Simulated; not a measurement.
# The complex V_K-H in K2TiF6 (P-3m1) at charge 0

Aim: the structure, spin and electronic states of V_K-H in K2TiF6 (P-3m1) with charge 0. The model is a cell of 54 host atoms with 1 K taken out and 1 H put in.

Main program and level: unnamed code; plane-wave PAW DFT, PBEsol; relaxation and single points of a defect supercell.

## 1. Set-up

The cell holds 54 atoms: 11 K, 6 Ti, 36 F and 1 H. Its edges and angles: a = 9.892 Å, b = 9.892 Å, c = 9.271 Å, α = 90.0°, β = 90.0°, γ = 120.0°. It derives from K2TiF6 (space group P-3m1). Nearest the centre at fractional (0.667, 0.667, 0.650): H54 at 1.78 Å, F41 at 2.81 Å, F44 at 2.81 Å, F37 at 2.81 Å, F49 at 2.88 Å, F47 at 2.88 Å, F51 at 2.88 Å, F50 at 2.88 Å.

The host's dielectric constants go in as inputs: (2.35, 2.35, 2.30) for the electrons alone, (9.46, 9.46, 10.69) with the ions, from a response run on this crystal (DFPT, PBEsol) at that run's own cell.

The cell's shortest repeat is 9.3 Å.

Spin is on, and the cell's moment is fixed at 2 μB.

## 2. Relaxing the atoms, PBEsol

Random displacements of about 0.05 Å break the site symmetry at the start, so that the relaxation can reach a distorted minimum if there is one. Forces are taken at one point at (¼, ¼, ¼). The moment is locked at 2 μB to get this spin state; other moments, where tried, are runs of their own.

Input file q0_M2.relax/input.yaml:

```yaml
crystal:
  lattice:
    - [8.56710139, 4.94621829, 0.0]
    - [-8.56710139, 4.94621829, 0.0]
    - [0.0, 0.0, 9.27079575]
  atoms:
    - { symbol: K, position: [0.0, 0.66666667, 0.34990606] }
    - { symbol: K, position: [0.33333333, 0.33333333, 0.34990606] }
    - { symbol: K, position: [0.66666667, 0.0, 0.34990606] }
    - { symbol: K, position: [0.0, 0.33333333, 0.15009394] }
    - { symbol: K, position: [0.33333333, 0.0, 0.15009394] }
    - { symbol: K, position: [0.66666667, 0.66666667, 0.15009394] }
    - { symbol: Ti, position: [0.0, 0.0, 0.0] }
    - { symbol: Ti, position: [0.33333333, 0.66666667, 0.0] }
    - { symbol: Ti, position: [0.66666667, 0.33333333, 0.0] }
    - { symbol: F, position: [0.15707123, 0.0, 0.38727706] }
    - { symbol: F, position: [0.49040457, 0.66666667, 0.38727706] }
    - { symbol: F, position: [0.8237379, 0.33333333, 0.38727706] }
    - { symbol: F, position: [0.0, 0.15707123, 0.38727706] }
    - { symbol: F, position: [0.33333333, 0.8237379, 0.38727706] }
    - { symbol: F, position: [0.66666667, 0.49040457, 0.38727706] }
    - { symbol: F, position: [0.1762621, 0.50959543, 0.38727706] }
    - { symbol: F, position: [0.50959543, 0.1762621, 0.38727706] }
    - { symbol: F, position: [0.84292877, 0.84292877, 0.38727706] }
    - { symbol: F, position: [0.15707123, 0.15707123, 0.11272294] }
    - { symbol: F, position: [0.49040457, 0.8237379, 0.11272294] }
    - { symbol: F, position: [0.8237379, 0.49040457, 0.11272294] }
    - { symbol: F, position: [0.1762621, 0.66666667, 0.11272294] }
    - { symbol: F, position: [0.50959543, 0.33333333, 0.11272294] }
    - { symbol: F, position: [0.84292877, 0.0, 0.11272294] }
    - { symbol: F, position: [0.0, 0.84292877, 0.11272294] }
    - { symbol: F, position: [0.33333333, 0.50959543, 0.11272294] }
    - { symbol: F, position: [0.66666667, 0.1762621, 0.11272294] }
    - { symbol: K, position: [0.0, 0.66666667, 0.84990606] }
    - { symbol: K, position: [0.33333333, 0.33333333, 0.84990606] }
    - { symbol: K, position: [0.66666667, 0.0, 0.84990606] }
    - { symbol: K, position: [0.0, 0.33333333, 0.65009394] }
    - { symbol: K, position: [0.33333333, 0.0, 0.65009394] }
    - { symbol: Ti, position: [0.0, 0.0, 0.5] }
    - { symbol: Ti, position: [0.33333333, 0.66666667, 0.5] }
    - { symbol: Ti, position: [0.66666667, 0.33333333, 0.5] }
    - { symbol: F, position: [0.15707123, 0.0, 0.88727706] }
    - { symbol: F, position: [0.49040457, 0.66666667, 0.88727706] }
    - { symbol: F, position: [0.8237379, 0.33333333, 0.88727706] }
    - { symbol: F, position: [0.0, 0.15707123, 0.88727706] }
    - { symbol: F, position: [0.33333333, 0.8237379, 0.88727706] }
    - { symbol: F, position: [0.66666667, 0.49040457, 0.88727706] }
    - { symbol: F, position: [0.1762621, 0.50959543, 0.88727706] }
    - { symbol: F, position: [0.50959543, 0.1762621, 0.88727706] }
    - { symbol: F, position: [0.84292877, 0.84292877, 0.88727706] }
    - { symbol: F, position: [0.15707123, 0.15707123, 0.61272294] }
    - { symbol: F, position: [0.49040457, 0.8237379, 0.61272294] }
    - { symbol: F, position: [0.8237379, 0.49040457, 0.61272294] }
    - { symbol: F, position: [0.1762621, 0.66666667, 0.61272294] }
    - { symbol: F, position: [0.50959543, 0.33333333, 0.61272294] }
    - { symbol: F, position: [0.84292877, 0.0, 0.61272294] }
    - { symbol: F, position: [0.0, 0.84292877, 0.61272294] }
    - { symbol: F, position: [0.33333333, 0.50959543, 0.61272294] }
    - { symbol: F, position: [0.66666667, 0.1762621, 0.61272294] }
    - { symbol: H, position: [0.666667, 0.555108, 0.801016] }
  host:
    repeats: [1, 1, 2]
    atoms:
      - { symbol: K, position: [0.0, 0.66666667, 0.69981213] }
      - { symbol: K, position: [0.33333333, 0.33333333, 0.69981213] }
      # ... 25 more atoms of the perfect host
basis:
  ecutwfc: 420
  xc_grid: 2
hamiltonian:
  xc: pbesol
kpoints:
  mp_grid: { grid: [1, 1, 1], shift: [0.25, 0.25, 0.25] }
magnetization:
  spin_polarized: true
  initial_magnetization: 2
  spin_locking: { lock_magnetization: hard }
scf:
  occupations: { method: fixed }
  max_iter: 80
output:
  forces: true
  charged_corrections:
    epsilon: [2.35, 2.35, 2.3]
    static_epsilon: [9.46, 9.46, 10.69]
    defect_position: [0.666667, 0.666667, 0.650094]
relax:
  f_tol: 0.02
  max_steps: 80
  random_displacement: { amplitude: 0.05, seed: 3628 }
checkpoint:
  write: "../q0_M2.relax.run"
  compress: false
  write_wavefunctions: true
  write_every: 100000
```

On the command line:

```bash
dft run input.yaml --threads 4 --pin off --max-ram 7536MiB --backend cpu --events-out ev --progress --plain --runs-dir out
```

Numbers of over 12 decimals in the logs are rounded to 6 here.

The program printed:

```text
[... repeated set-up lines and file paths are left out, and long positions are rounded to six places ...]
Engine: dft, aarch64-unknown-linux-gnu
Pseudopotentials: kind: paw
Pseudopotential: K, paw, valence charge 9, recommended cutoff 420 eV (normal), K.paw
Pseudopotential: Ti, paw, valence charge 12, recommended cutoff 420 eV (normal), Ti.paw
Pseudopotential: F, paw, valence charge 7, recommended cutoff 420 eV (normal), F.paw
Pseudopotential: H, paw, valence charge 1, recommended cutoff 420 eV (normal), H.paw
Functional definition: PBEsol
  exchange = pbesol_x
  correlation = pbesol_c
Crystal: 54 atoms, lattice volume = 785.695 Å³
Basis set: ecut = 420 eV, 15427 PW (Γ), exchange–correlation on 144×144×128 points (8 copies of the dense FFT grid, shifted against one another)
Bands: 267, of which v1, the nominal top of the filled ones, is band 212 counted from 1 (211 counted from 0)
Symmetry: 1 space group operations
k-points: 1
Non-local potential: K, projectors of the file, l = 0: 3, l = 1: 2, l = 2: 2
Non-local potential: Ti, projectors of the file, l = 0: 3, l = 1: 2, l = 2: 3, l = 3: 1
Non-local potential: F, projectors of the file, l = 0: 2, l = 1: 2, l = 2: 1
Non-local potential: H, projectors of the file, l = 0: 2, l = 1: 1
PAW form: soft (Blöchl's): semilocal exchange-correlation on the pseudo side does not see the compensation charge
PAW frozen core: K, regenerated for the run's functional, and the local potential with it (the file was generated under x = pbe(κ = 0.804, μ = 0.219515), c = pbe(β = 0.066725))
PAW frozen core: Ti, regenerated for the run's functional, and the local potential with it (the file was generated under x = pbe(κ = 0.804, μ = 0.219515), c = pbe(β = 0.066725))
PAW frozen core: F, regenerated for the run's functional, and the local potential with it (the file was generated under x = pbe(κ = 0.804, μ = 0.219515), c = pbe(β = 0.066725))
PAW one-centre angular grid: K, 110 points (default); XC on 64 Gauss nodes
PAW one-centre angular grid: Ti, 590 points (default); XC on 64 Gauss nodes
PAW one-centre angular grid: F, 110 points (default); XC on 64 Gauss nodes
PAW one-centre angular grid: H, 110 points (default); XC on 64 Gauss nodes
Initial density: superposition of atomic densities (chi_scale 0.1, normalization cell, long waves kept (reshape's long-wave potential 0.40 eV rms))
Starting moments: Σ|m| = 2 μB on 54 of 54 sites
Initial wavefunctions: pseudopotential atomic-orbital guess
Functional: x = pbesol(κ = 0.804, μ = 0.123457), c = pbesol(β = 0.046)
SCF iter   1: F=—  HF=-60464.352629 eV  |F-HF|=—  |Δ(HF+E_count)|=         —  Δρ=8.35e-2 (↑8.35e-2 ↓8.28e-2)  dr2=2.44e2  dr2_m=8.80e-1  M=2.000 μB ∫|m|=2.103 μB  β_m=0.30  ethr=3.10e-3  ⟨swp⟩=4.0  Hψ=1760  notcnv=0  defer=92
preconditioner: auto → Resta (q_TF=auto, 2.462 Å⁻¹)  ε∞=4.6  [insulator: Δε(μ)=0.025 eV  Ē_g=13.178 eV  n_scr=198 (ndim 8)  ℏωp=24.9 eV  f_vac=0.021  ε∞_Penn≈4.6]
spin=Collinear: Resta preconditioning applied to the charge; magnetization (m = ρ↑ − ρ↓) channel mixes plain (no charge-response kernel on spin).
SCF iter   2: F=—  HF=-60428.097892 eV  |F-HF|=—  |Δ(HF+E_count)|=    3.63e1  Δρ=2.92e-2 (↑2.80e-2 ↓2.92e-2)  dr2=3.58e1  dr2_m=9.55e-1  M=2.000 μB ∫|m|=2.115 μB  β_m=0.30  ethr=3.10e-3  ⟨swp⟩=4.0  Hψ=1052  notcnv=0  defer=96
SCF iter   3: F=—  HF=-60423.356192 eV  |F-HF|=—  |Δ(HF+E_count)|=    4.74e0  Δρ=2.32e-2 (↑2.32e-2 ↓2.01e-2)  dr2=2.12e1  dr2_m=7.58e-1  M=2.000 μB ∫|m|=2.134 μB  β_m=0.39  ethr=3.10e-3  ⟨swp⟩=4.0  Hψ=1012  notcnv=0  defer=96
SCF iter   4: F=—  HF=-60420.565032 eV  |F-HF|=—  |Δ(HF+E_count)|=    2.79e0  Δρ=2.48e-2 (↑2.48e-2 ↓2.46e-2)  dr2=2.11e1  dr2_m=1.66e0  M=2.000 μB ∫|m|=2.173 μB  β_m=0.45  ethr=3.10e-3  ⟨swp⟩=2.0  Hψ=974  notcnv=0  defer=97
SCF iter   5: F=—  HF=-60420.223169 eV  |F-HF|=—  |Δ(HF+E_count)|=   3.42e-1  Δρ=2.93e-2 (↑2.88e-2 ↓2.93e-2)  dr2=2.55e1  dr2_m=1.95e0  M=2.000 μB ∫|m|=2.221 μB  β_m=0.36  ethr=3.10e-3  ⟨swp⟩=3.5  Hψ=1454  notcnv=0  defer=98
SCF iter   6: F=—  HF=-60418.013936 eV  |F-HF|=—  |Δ(HF+E_count)|=    2.21e0  Δρ=2.25e-2 (↑2.25e-2 ↓2.13e-2)  dr2=1.41e1  dr2_m=1.47e0  M=2.000 μB ∫|m|=2.209 μB  β_m=0.44  ethr=3.10e-3  ⟨swp⟩=2.5  Hψ=589  notcnv=0  defer=95
SCF iter   7: F=—  HF=-60417.193613 eV  |F-HF|=—  |Δ(HF+E_count)|=   8.20e-1  Δρ=2.38e-2 (↑2.38e-2 ↓1.48e-2)  dr2=1.16e1  dr2_m=1.29e0  M=2.000 μB ∫|m|=2.189 μB  β_m=0.54  ethr=3.10e-3  ⟨swp⟩=2.0  Hψ=454  notcnv=0  defer=106
SCF iter   8: F=—  HF=-60417.291907 eV  |F-HF|=—  |Δ(HF+E_count)|=   9.83e-2  Δρ=1.72e-2 (↑1.66e-2 ↓1.72e-2)  dr2=7.37e0  dr2_m=8.97e-1  M=2.000 μB ∫|m|=2.172 μB  β_m=0.49  ethr=2.75e-3  ⟨swp⟩=3.0  Hψ=602  notcnv=0  defer=99
SCF iter   9: F=—  HF=-60417.361091 eV  |F-HF|=—  |Δ(HF+E_count)|=   6.92e-2  Δρ=2.46e-2 (↑2.46e-2 ↓1.68e-2)  dr2=1.30e1  dr2_m=1.40e0  M=2.000 μB ∫|m|=2.196 μB  β_m=0.36  ethr=1.74e-3  ⟨swp⟩=2.5  Hψ=1035  notcnv=0  defer=101
SCF iter  10: F=—  HF=-60416.806345 eV  |F-HF|=—  |Δ(HF+E_count)|=   5.55e-1  Δρ=1.09e-2 (↑1.09e-2 ↓8.75e-3)  dr2=2.12e0  dr2_m=3.34e-1  M=2.000 μB ∫|m|=2.111 μB  β_m=0.47  ethr=1.74e-3  ⟨swp⟩=2.5  Hψ=529  notcnv=0  defer=105
SCF iter  11: F=—  HF=-60416.794707 eV  |F-HF|=—  |Δ(HF+E_count)|=   1.16e-2  Δρ=2.20e-2 (↑2.20e-2 ↓1.14e-2)  dr2=8.75e0  dr2_m=1.04e0  M=2.000 μB ∫|m|=2.150 μB  β_m=0.38  ethr=4.99e-4  ⟨swp⟩=2.5  Hψ=916  notcnv=0  defer=97  recentre
SCF iter  12: F=—  HF=-60416.845492 eV  |F-HF|=—  |Δ(HF+E_count)|=   5.08e-2  Δρ=1.79e-2 (↑1.12e-2 ↓1.79e-2)  dr2=4.19e0  dr2_m=7.63e-1  M=2.000 μB ∫|m|=2.174 μB  β_m=0.28  ethr=4.99e-4  ⟨swp⟩=4.5  Hψ=1244  notcnv=0  defer=100
SCF iter  13: F=—  HF=-60416.933264 eV  |F-HF|=—  |Δ(HF+E_count)|=   8.78e-2  Δρ=2.16e-2 (↑2.16e-2 ↓1.53e-2)  dr2=1.07e1  dr2_m=1.13e0  M=2.000 μB ∫|m|=2.192 μB  β_m=0.22  ethr=4.99e-4  ⟨swp⟩=3.5  Hψ=450  notcnv=0  defer=105  recentre
SCF iter  14: F=—  HF=-60416.784222 eV  |F-HF|=—  |Δ(HF+E_count)|=   1.49e-1  Δρ=1.11e-2 (↑1.11e-2 ↓8.58e-3)  dr2=2.72e0  dr2_m=3.37e-1  M=2.000 μB ∫|m|=2.114 μB  β_m=0.17  ethr=4.99e-4  ⟨swp⟩=4.0  Hψ=935  notcnv=0  defer=100
SCF iter  15: F=—  HF=-60416.719255 eV  |F-HF|=—  |Δ(HF+E_count)|=   6.50e-2  Δρ=8.80e-3 (↑8.80e-3 ↓5.24e-3)  dr2=1.48e0  dr2_m=1.88e-1  M=2.000 μB ∫|m|=2.095 μB  β_m=0.13  ethr=4.99e-4  ⟨swp⟩=1.5  Hψ=519  notcnv=0  defer=100
SCF iter  16: F=—  HF=-60416.689847 eV  |F-HF|=—  |Δ(HF+E_count)|=   2.94e-2  Δρ=8.62e-3 (↑5.49e-3 ↓8.62e-3)  dr2=1.34e0  dr2_m=1.73e-1  M=2.000 μB ∫|m|=2.095 μB  β_m=0.15  ethr=3.48e-4  ⟨swp⟩=2.0  Hψ=456  notcnv=0  defer=105
[...]
SCF iter  15: F=—  HF=-60419.320420 eV  |F-HF|=—  |Δ(HF+E_count)|=   6.90e-9  Δρ=5.98e-6 (↑5.98e-6 ↓5.41e-6)  dr2=7.79e-7  dr2_m=8.57e-8  M=2.000 μB ∫|m|=2.086 μB  β_m=0.10  ethr=5.19e-10  ⟨swp⟩=2.0  Hψ=500  notcnv=0  defer=88
SCF iter  16: F=—  HF=-60419.320420 eV  |F-HF|=—  |Δ(HF+E_count)|=   1.78e-8  Δρ=8.67e-6 (↑8.67e-6 ↓2.76e-6)  dr2=1.19e-6  dr2_m=1.34e-7  M=2.000 μB ∫|m|=2.086 μB  β_m=0.11  ethr=1.84e-10  ⟨swp⟩=2.0  Hψ=469  notcnv=0  defer=88
SCF iter  17: F=—  HF=-60419.320420 eV  |F-HF|=—  |Δ(HF+E_count)|=   2.12e-8  Δρ=7.82e-6 (↑7.82e-6 ↓2.65e-6)  dr2=1.06e-6  dr2_m=9.85e-8  M=2.000 μB ∫|m|=2.086 μB  β_m=0.11  ethr=1.84e-10  ⟨swp⟩=1.5  Hψ=447  notcnv=0  defer=88
SCF iter  18: F=—  HF=-60419.320420 eV  |F-HF|=—  |Δ(HF+E_count)|=   4.95e-9  Δρ=5.48e-6 (↑5.48e-6 ↓2.07e-6)  dr2=4.75e-7  dr2_m=5.21e-8  M=2.000 μB ∫|m|=2.086 μB  β_m=0.12  ethr=1.84e-10  ⟨swp⟩=1.0  Hψ=446  notcnv=0  defer=88
SCF iter  19: F=—  HF=-60419.320420 eV  |F-HF|=—  |Δ(HF+E_count)|=   4.29e-9  Δρ=3.10e-6 (↑3.10e-6 ↓2.32e-6)  dr2=1.78e-7  dr2_m=2.01e-8  M=2.000 μB ∫|m|=2.086 μB  β_m=0.13  ethr=1.12e-10  ⟨swp⟩=1.5  Hψ=457  notcnv=0  defer=88
SCF iter  20: F=—  HF=-60419.320420 eV  |F-HF|=—  |Δ(HF+E_count)|=   1.34e-8  Δρ=3.94e-6 (↑3.94e-6 ↓1.57e-6)  dr2=2.44e-7  dr2_m=2.69e-8  M=2.000 μB ∫|m|=2.086 μB  β_m=0.12  ethr=4.19e-11  ⟨swp⟩=2.0  Hψ=626  notcnv=0  defer=88
iter 21 did not close the SCF: its close was put off for a magnetic moment that had not settled (scf_convergence_deferred on its scf_iter line)
SCF iter  21: F=-60419.320420 eV  HF=-60419.320420 eV  |F-HF|=4.09e-8  |Δ(HF+E_count)|=   1.72e-9  Δρ=2.06e-6 (↑2.06e-6 ↓1.25e-6)  dr2=6.53e-8  dr2_m=6.12e-9  M=2.000 μB ∫|m|=2.086 μB  β_m=0.12  ethr=2.36e-11  ⟨swp⟩=2.0  Hψ=1180  notcnv=0
SCF iter  22: F=—  HF=-60419.320420 eV  |F-HF|=—  |Δ(HF+E_count)|=   3.44e-9  Δρ=9.15e-6 (↑9.15e-6 ↓8.51e-7)  dr2=1.27e-6  dr2_m=1.51e-7  M=2.000 μB ∫|m|=2.086 μB  β_m=0.08  ethr=1.54e-11  ⟨swp⟩=1.0  Hψ=446  notcnv=0  defer=88  recentre
iter 23 did not close the SCF: its close was put off for a magnetic moment that had not settled (scf_convergence_deferred on its scf_iter line)
SCF iter  23: F=-60419.320420 eV  HF=-60419.320420 eV  |F-HF|=2.04e-8  |Δ(HF+E_count)|=  4.00e-10  Δρ=1.45e-6 (↑1.45e-6 ↓9.20e-7)  dr2=3.20e-8  dr2_m=2.74e-9  M=2.000 μB ∫|m|=2.086 μB  β_m=0.13  ethr=1.54e-11  ⟨swp⟩=2.0  Hψ=1117  notcnv=0
iter 24 did not close the SCF: its close was put off for a magnetic moment that had not settled (scf_convergence_deferred on its scf_iter line)
SCF iter  24: F=-60419.320420 eV  HF=-60419.320420 eV  |F-HF|=1.40e-8  |Δ(HF+E_count)|=  7.71e-10  Δρ=1.21e-6 (↑1.21e-6 ↓6.79e-7)  dr2=2.10e-8  dr2_m=2.16e-9  M=2.000 μB ∫|m|=2.086 μB  β_m=0.20  ethr=7.54e-12  ⟨swp⟩=2.0  Hψ=1059  notcnv=0
iter 25 did not close the SCF: its close was put off for a magnetic moment that had not settled (scf_convergence_deferred on its scf_iter line)
SCF iter  25: F=-60419.320420 eV  HF=-60419.320420 eV  |F-HF|=2.59e-8  |Δ(HF+E_count)|=  4.87e-10  Δρ=1.48e-6 (↑1.48e-6 ↓6.39e-7)  dr2=3.24e-8  dr2_m=4.27e-9  M=2.000 μB ∫|m|=2.086 μB  β_m=0.16  ethr=4.95e-12  ⟨swp⟩=1.5  Hψ=1245  notcnv=0
SCF iter  26: F=—  HF=-60419.320420 eV  |F-HF|=—  |Δ(HF+E_count)|=   1.72e-9  Δρ=3.02e-6 (↑3.02e-6 ↓5.93e-7)  dr2=1.59e-7  dr2_m=1.66e-8  M=2.000 μB ∫|m|=2.086 μB  β_m=0.11  ethr=4.95e-12  ⟨swp⟩=2.0  Hψ=564  notcnv=0  defer=88  recentre
SCF iter  27: F=-60419.320420 eV  HF=-60419.320420 eV  |F-HF|=2.56e-9  |Δ(HF+E_count)|=   1.37e-9  Δρ=5.20e-7 (↑5.20e-7 ↓2.66e-7)  dr2=3.97e-9  dr2_m=4.62e-10  M=2.000 μB ∫|m|=2.086 μB  ethr=4.95e-12  ⟨swp⟩=2.0  Hψ=1059  notcnv=0
SCF 20 converged in 27 iterations: F = -60419.320420 eV  dr2 = 3.97e-9
relax step  20: F+E_penalty+E_count = -60419.32042042 eV  Δ(F+E_penalty+E_count) = -1.735e-4 eV  max|allowed force component| = 9.948e-3 eV/Å  Δτ_max = 0.0044 Å  (27 SCF iters, accepted)
NSCF: frozen V_eff on 1 k-points
the band table was solved once a step of the walk had ended and its energy, with any forces and stress, was formed, with the checks that follow a solve (2234 applications of the Hamiltonian). They found nothing against the state; [...]
SCF converged after 27 iterations
Stability checked in part: among states of this total moment the steps that led to this state did not find it unstable. No probe was made; neither looks for a lower state of another moment (fixed_total_moment; see scf.lower_state_search)
Magnetization: 2.0000 μB (213.0000 up, 211.0000 down)
Absolute magnetization: 2.0767 μB (∫|ρ↑−ρ↓|, with the PAW one-centre terms)
Spin contamination: 0.0017 ħ² per cell (⟨S²⟩ above its minimum at these occupations)
Per-site moments (μB) at R_I (Å): [(-0.000225847, 1.128892), (-0.000160091, 1.128526), (-0.000129063, 1.145364), [... 51 left out ...]
Free energy (F): -60419.320420 eV
Harris-Foulkes:  -60419.320420 eV  (|F-HF|=2.56e-9)
Internal energy: -60419.320420 eV  (E = F + TS)
E sigma→0 (E₀):  -60419.320420 eV
Fermi energy:    3.800524 (↑ 6.329208, ↓ 1.234869) eV
--- Per-component energies (eV) ---
  E_band       = -4081.170357
  E_kinetic    = 11850.361907
  E_local      = -37140.022245  (includes V_loc(G=0)·N_el)
  E_nonlocal   = 2826.280280
  E_hartree    = 14130.407505
  E_xc         = -4892.966793
  E_vxc        = -6197.478102  (∫ρ·V_xc dr)
  E_paw        = -21464.287563  (= ΣΔE_a)
  E_vpaw       = -3681.199393  (= ΣTr[D̂ρ^β])
  E_aug_tail   = 0.072273  (compensation charges beyond the density's cutoff)
  E_ewald      = -25732.716761
  E_core_change = 3.550978  (= ΣΔE_core)
  E_smearing   = -0.000000  (= −TS)
  E_closure    = 0.000000  (closes the sum)
  Σ components = -60419.320420   (vs F -60419.320420, Δ=0.00e0)
--- Forces (eV/Å), atoms counted from 1 ---
  atom   1  K     -0.00073959     0.00081943     0.00066763
  atom   2  K     -0.00040879     0.00017018     0.00027531
  [... 34 atoms left out ...]
  atom  37  F     -0.00339797    -0.00015162     0.00488177
  [... 3 atoms left out ...]
  atom  41  F      0.00043767    -0.00159017    -0.00304893
  [... 2 atoms left out ...]
  atom  44  F      0.00094258    -0.00028054     0.00152086
  [... 1 atom left out ...]
  atom  46  F     -0.00025705    -0.00090201    -0.00180744
  atom  47  F      0.00039667     0.00011398    -0.00130703
  [... 1 atom left out ...]
  atom  49  F      0.00403827    -0.00173853    -0.00861445
  atom  50  F      0.00126310    -0.00009286    -0.00165963
  atom  51  F     -0.00173721     0.00009549    -0.00048404
  atom  52  F     -0.00031252     0.00061509     0.00004832
  [... 1 atom left out ...]
  atom  54  H     -0.00525782     0.00517796     0.00792961
  max |Σ_I F_I| component: 2.80e-5 eV/Å
--- Band table (eV) ---
  k-point 0 ↑: bands = ["-53.4516", "-53.4412", "-53.3955", "-53.3869", [... 259 left out ...] "12.8056", "12.8387", "12.8518", "12.8930"]
  k-point 0 ↓: bands = ["-53.3584", "-53.3389", "-53.2636", "-53.2573", [... 259 left out ...] "12.8148", "12.8484", "12.8591", "12.9006"]
--- Relaxed structure (20 steps of the walk, 19 accepted, 0 SCFs on fresh bases) ---
  F+E_penalty+E_count = -60419.32042042 eV   max|allowed force component| = 9.948e-3 eV/Å
  atoms:
    - { symbol: K, position: [0.005068, 0.675792, 0.356379] }
    - { symbol: K, position: [0.338091, 0.340016, 0.348952] }
    [... 34 atoms left out ...]
    - { symbol: F, position: [0.486257, 0.667084, 0.904853] }
    [... 3 atoms left out ...]
    - { symbol: F, position: [0.661433, 0.475376, 0.848138] }
    [... 2 atoms left out ...]
    - { symbol: F, position: [0.842532, 0.841532, 0.900553] }
    [... 1 atom left out ...]
    - { symbol: F, position: [0.492961, 0.831859, 0.610434] }
    - { symbol: F, position: [0.847704, 0.489493, 0.598860] }
    [... 1 atom left out ...]
    - { symbol: F, position: [0.543185, 0.363695, 0.634631] }
    - { symbol: F, position: [0.856687, 0.015263, 0.616479] }
    - { symbol: F, position: [0.018107, 0.851992, 0.611537] }
    - { symbol: F, position: [0.322861, 0.504618, 0.619508] }
    [... 1 atom left out ...]
    - { symbol: H, position: [0.609694, 0.423638, 0.739387] }
```

Wall time 27 min (4 threads of Arm Neoverse V1, shared host); peak memory 2.5 GiB.

(Part 1 of 2 ends here.)

[Logs are printed without paths, hosts, clocks, repeated set-up lines and the standing remarks that a program may print on its own settings, such as how far it seeks lower states.]

[Hosts, paths, dates, database ids (printed as entryN), source tags and the programs' standing remarks are cut or masked in the printed files.]

[A defect's name tells the site on which it was built; relaxed atoms can leave that site.]

[For some hosts the program warned that the k-mesh of the response run may be too coarse for force constants and the static dielectric constant; such warnings are not shown here.]
